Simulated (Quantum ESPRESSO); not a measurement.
# Carriers in K2Se

How do electrons and holes move in K2Se? Find the band edges, their curvature and the transport coefficients against doping.

Program: Quantum ESPRESSO 7.5. Level of theory: DFT LDA, scalar-relativistic, plane waves, GBRV ultrasoft pseudopotentials. Results are calculated unless marked as measured.

Report form: the programs' logs are mostly left out.

**1. Set-up**

The structure is cubic, space group Fm-3m (No. 225). The conventional cell has a = 7.676 Å, b = 7.676 Å, c = 7.676 Å, α = 90.00°, β = 90.00°, γ = 90.00°. K has 4 Se at 3.32 Å nearest. Nearest to Se lie 8 K at 3.32 Å. Farther neighbours and most contacts between anions are not listed.

**2. A first look on a coarse mesh**

A cheap first run: it tells metal from semiconductor and sets the mesh and the occupations of what follows.

Contents of probe.in:

```
 &control
    calculation='scf',
    prefix='x',
    outdir='./tmp',
    pseudo_dir='./pseudo',
    tprnfor=.true.,
    tstress=.true.,
    verbosity='high',
 /
 &system
    ibrav=0,
    nat=3,
    ntyp=2,
    ecutwfc=40.0,
    ecutrho=240.0,
    occupations='smearing',
    smearing='gaussian',
    degauss=0.01,
 /
 &electrons
    conv_thr=1.0d-07,
    mixing_beta=0.7,
    electron_maxstep=100,
 /
ATOMIC_SPECIES
 K      39.0983  K.upf
 Se     78.9710  Se.upf
CELL_PARAMETERS angstrom
     0.000000000    3.838000000    3.838000000
     3.838000000    0.000000000    3.838000000
     3.838000000    3.838000000    0.000000000
ATOMIC_POSITIONS crystal
 K      0.250000000   0.250000000   0.250000000
 K      0.750000000   0.750000000   0.750000000
 Se     0.000000000   0.000000000   0.000000000
K_POINTS automatic
 4 4 4 0 0 0
```

Started as:

```bash
OMP_NUM_THREADS=1 mpirun -n 4 pw.x -nk 4 -in probe.in > probe.out
```

It took 4.8 s on 4 MPI ranks of Arm Neoverse V2, shared host; peak memory 0.11 GiB.

A gap read on the k-mesh alone can miss the band edges.

This step gave:

- free energy: -2140.9764 eV
- energy per atom: -713.6588 eV
- volume per atom: 37.69 Å³
- pressure: -2.209 GPa
- gap on the ground-state mesh: 1.893 eV

The cell starts stretched (-2.2 GPa), and the mesh shows a gap of 1.89 eV.

**3. Relaxing the structure**

Gaps and masses hang on the geometry, which is therefore relaxed at this level first.

Contents of relax.in:

```
 &control
    calculation='vc-relax',
    prefix='x',
    outdir='./tmp',
    pseudo_dir='./pseudo',
    tprnfor=.true.,
    tstress=.true.,
    forc_conv_thr=2.0d-05,
    etot_conv_thr=1.0d-07,
    nstep=40,
 /
 &system
    ibrav=0,
    nat=3,
    ntyp=2,
    ecutwfc=40.0,
    ecutrho=240.0,
    occupations='fixed',
    nbnd=14,
 /
 &electrons
    conv_thr=1.0d-11,
    mixing_beta=0.7,
    electron_maxstep=100,
 /
 &ions
 /
 &cell
    press_conv_thr=0.1,
 /
ATOMIC_SPECIES
 K      39.0983  K.upf
 Se     78.9710  Se.upf
CELL_PARAMETERS angstrom
     0.000000000    3.838000000    3.838000000
     3.838000000    0.000000000    3.838000000
     3.838000000    3.838000000    0.000000000
ATOMIC_POSITIONS crystal
 K      0.250000000   0.250000000   0.250000000
 K      0.750000000   0.750000000   0.750000000
 Se     0.000000000   0.000000000   0.000000000
K_POINTS automatic
 6 6 6 0 0 0
```

Started as:

```bash
OMP_NUM_THREADS=1 mpirun -n 4 pw.x -nk 4 -in relax.in > relax.out
```

It took 82 s on 4 MPI ranks; peak memory 0.09 GiB; 5.5 min of CPU time.

Relaxation path:

```
step  energy less that of the first step (eV)  largest force (eV/Å)  volume (Å³)
   1                                   0.0000                0.0000       113.07
   2                                  -0.0169                0.0000       111.79
   3                                  -0.0389                0.0000       109.89
   4                                  -0.0646                0.0000       107.09
   5                                  -0.0845                0.0000       102.97
   6                                  -0.0858                0.0000       101.49
   7                                  -0.0859                0.0000       101.59
   8                                  -0.0859                0.0000       101.59
   9                                  -0.0459                0.0000       101.59
```

```
conventional cell, symmetrised  before  after   change
                         a (Å)   7.676  7.407   -3.5 %
                         b (Å)   7.676  7.407   -3.5 %
                         c (Å)   7.676  7.407   -3.5 %
              volume (Å³/atom)   37.69  33.86  -10.2 %
```

Final coordinates:

```xyz
3
Lattice="0.0000 3.7034 3.7034 3.7034 0.0000 3.7034 3.7034 3.7034 0.0000" Properties=species:S:1:pos:R:3 pbc="T T T"
K     1.8517    1.8517    1.8517
K     5.5551    5.5551    5.5551
Se    0.0000    0.0000    0.0000
```

Numbers from this step:

```yaml
free_energy: -2141.0226 eV
energy_per_atom: -713.6742 eV
volume_per_atom: 33.86 Å³
pressure: -0.4020 GPa
gap_on_the_ground_state_mesh: 2.110 eV
```

The cell shrank by 10.2 % in volume.

**4. Ground state**

The self-consistent density of the unstrained cell, on which its band runs build.

Contents of scf.in:

```
 &control
    calculation='scf',
    prefix='x',
    outdir='./tmp',
    pseudo_dir='./pseudo',
    tprnfor=.true.,
    tstress=.true.,
 /
 &system
    ibrav=0,
    nat=3,
    ntyp=2,
    ecutwfc=40.0,
    ecutrho=240.0,
    occupations='fixed',
    nbnd=14,
 /
 &electrons
    conv_thr=1.0d-12,
    mixing_beta=0.7,
    electron_maxstep=100,
 /
ATOMIC_SPECIES
 K      39.0983  K.upf
 Se     78.9710  Se.upf
CELL_PARAMETERS angstrom
     0.000000000    3.703401391    3.703401391
     3.703401391    0.000000000    3.703401391
     3.703401391    3.703401391    0.000000000
ATOMIC_POSITIONS crystal
 K      0.250000000   0.250000000   0.250000000
 K      0.750000000   0.750000000   0.750000000
 Se     0.000000000   0.000000000   0.000000000
K_POINTS automatic
 6 6 6 0 0 0
```

Started as:

```bash
OMP_NUM_THREADS=1 mpirun -n 4 pw.x -nk 4 -in scf.in > scf.out
```

It took 13 s on 4 MPI ranks; peak memory 0.1 GiB.

At this level the gap is 2.11 eV on the k-mesh of the self-consistent run, which can miss the band edges.

**5. Band mesh and path**

A mesh of 14×14×14 points at fixed density shows where the extrema lie and feeds the interpolation.

nscf.in, as its differences from scf.in of step 4:

```diff
@@ -1,3 +1,4 @@
  &control
-    calculation='scf',
+  verbosity = 'high'
+    calculation='nscf',
     prefix='x',
@@ -5,6 +6,5 @@
     pseudo_dir='./pseudo',
-    tprnfor=.true.,
-    tstress=.true.,
  /
  &system
+  nbnd = 21
     ibrav=0,
@@ -15,5 +15,6 @@
     occupations='fixed',
-    nbnd=14,
  /
  &electrons
+  diago_full_acc = .true.
+  diago_thr_init = 1.0d-9
     conv_thr=1.0d-12,
@@ -34,2 +35,2 @@
 K_POINTS automatic
- 6 6 6 0 0 0
+ 14 14 14 0 0 0
```

Started as:

```bash
OMP_NUM_THREADS=1 mpirun -n 4 pw.x -nk 4 -in nscf.in > nscf.out
```

Elapsed: 59 s, on 4 MPI ranks; peak memory 0.09 GiB.

Numbers from this step:

```
gap on the band mesh : 2.11 eV
```

**6. Bands along a path**

The levels are followed along a path through the zone.

A path through the symmetry points, for the eye.

bands.in, as its differences from nscf.in of step 5:

```diff
@@ -2,3 +2,3 @@
   verbosity = 'high'
-    calculation='nscf',
+    calculation='bands',
     prefix='x',
@@ -34,3 +34,12 @@
  Se     0.000000000   0.000000000   0.000000000
-K_POINTS automatic
- 14 14 14 0 0 0
+K_POINTS crystal
+ 50
+   0.000000000  0.000000000  0.000000000 1
+   0.062500000  0.000000000  0.062500000 1
+   0.125000000  0.000000000  0.125000000 1
+   0.187500000  0.000000000  0.187500000 1
+   0.250000000  0.000000000  0.250000000 1
+   0.312500000  0.000000000  0.312500000 1
+   0.375000000  0.000000000  0.375000000 1
+   0.437500000  0.000000000  0.437500000 1
+      [... 42 more points cut here ...]
```

Started as:

```bash
OMP_NUM_THREADS=1 mpirun -n 4 pw.x -nk 4 -in bands.in > bands.out
```

The job ended after 29 s (4 MPI ranks; peak memory 0.09 GiB; 1.9 min of CPU time).

The electronic bands at the labelled points (eV, zero at the Fermi or highest occupied level of the dense run; v1 is the highest filled band, c1 the lowest empty one):

```
    point     v3     v2     v1    c1    c2    c3    c4
        Γ  -0.25  -0.25  -0.25  2.11  5.15  5.15  7.51
  halfway  -0.75  -0.12  -0.12  3.55  4.72  5.61  6.15
        X  -0.94   0.00   0.00  3.17  4.91  6.30  6.88
  halfway  -0.87  -0.08   0.00  3.24  5.00  6.33  6.64
        U  -0.70  -0.27  -0.02  3.43  5.17  6.33  6.41
jump to K  -0.70  -0.27  -0.02  3.43  5.17  6.33  6.41
  halfway  -0.65  -0.20  -0.14  3.69  5.09  5.24  6.56
        Γ  -0.25  -0.25  -0.25  2.11  5.15  5.15  7.51
  halfway  -0.62  -0.17  -0.17  3.30  5.26  5.26  6.30
        L  -0.78  -0.09  -0.09  4.67  4.70  5.49  5.49
  halfway  -0.64  -0.30  -0.05  3.86  5.23  5.80  5.83
        W  -0.49  -0.49  -0.02  3.41  5.57  5.57  6.40
  halfway  -0.81  -0.15  -0.01  3.28  5.09  6.18  6.69
        X  -0.94   0.00   0.00  3.17  4.91  6.30  6.88
```

The path shows an indirect gap of 2.11 eV (valence top at X, conduction bottom at Γ). The least direct gap is 2.36 eV.

**7. Curvature at the band edges**

Central differences along 13 directions give the curvature at each extremum. Two step lengths are used, which the caption names.

bands.in, as its differences from that of step 6:

```diff
@@ -35,11 +35,11 @@
 K_POINTS crystal
- 50
+ 106
    0.000000000  0.000000000  0.000000000 1
-   0.062500000  0.000000000  0.062500000 1
-   0.125000000  0.000000000  0.125000000 1
-   0.187500000  0.000000000  0.187500000 1
-   0.250000000  0.000000000  0.250000000 1
-   0.312500000  0.000000000  0.312500000 1
-   0.375000000  0.000000000  0.375000000 1
-   0.437500000  0.000000000  0.437500000 1
-      [... 42 more points cut here ...]
+   0.000000000  0.004715317  0.004715317 1
+   0.004715317  0.000000000  0.004715317 1
+   0.004715317  0.004715317  0.000000000 1
+   0.003334233  0.003334233  0.006668465 1
+  -0.003334233  0.003334233  0.000000000 1
+   0.003334233  0.006668465  0.003334233 1
+  -0.003334233  0.000000000  0.003334233 1
+      [... 98 more points cut here ...]
```

Elapsed: 55 s, on 4 MPI ranks; peak memory 0.09 GiB.

Numbers from this step:

| Quantity | Value |
| --- | --- |
| gap | 2.11 eV |
| least direct gap at the extrema | 2.359 eV |

Principal masses from central differences at 0.008 and 0.03 1/Å; none where several bands meet, where no mass tensor could be fitted or where the gap at the point is too small for a parabola; 0.04 and 0.08 1/Å away from Γ, extrapolated to zero step, since the plane-wave count jumps with k. Band extrema:

```
      band  point  k1   k2   k3  valleys in the zone  degeneracy  E - E_VBM (eV)  direct gap there (eV)  m1 (m_e)  m2 (m_e)  m3 (m_e)  DOS mass of one valley (m_e)  conductivity mass (m_e)  non-parabolicity (1/eV)
conduction      Γ   0    0    0                    1           1            2.11                  2.359     0.301     0.301     0.301                         0.301                    0.301                        -
   valence      X   0  0.5  0.5                    3           2               0                  3.173         -         -         -                             -                        -                        -
```

Cartesian directions of the cell. Directional masses, by row:

```
      band  point  branch from the edge  offset from the edge (eV)  m along 100 (m_e)  m along 010 (m_e)  m along 001 (m_e)  m along 110 (m_e)  m along 101 (m_e)  m along 011 (m_e)  m along 111 (m_e)
conduction      Γ                     1                          0              0.301              0.301              0.301              0.301              0.301              0.301              0.301
   valence      X                     1                          0               4.84               13.2               13.2               7.03               7.03               22.2               10.1
   valence      X                     2                          0               4.84               1.07               1.07               1.76               1.76               1.04               1.41
```

Band alignment, in eV, zero at the valence-band maximum:

```
              energy (eV)
conduction Γ         2.11
   valence X         0.00
   valence X         0.00
```

The refined gap is 2.110 eV, within a few meV of the value on the ground-state mesh.

(Continued in part 2 of 2.)

[Launcher and loader lines and one remark on files are left out of these logs.]

[Logs are printed without paths, hosts, clocks, repeated set-up lines and the standing remarks that a program may print on its own settings, such as how far it seeks lower states.]

[Hosts, paths, dates, database ids (printed as entryN), source tags and the programs' standing remarks are cut or masked in the printed files.]
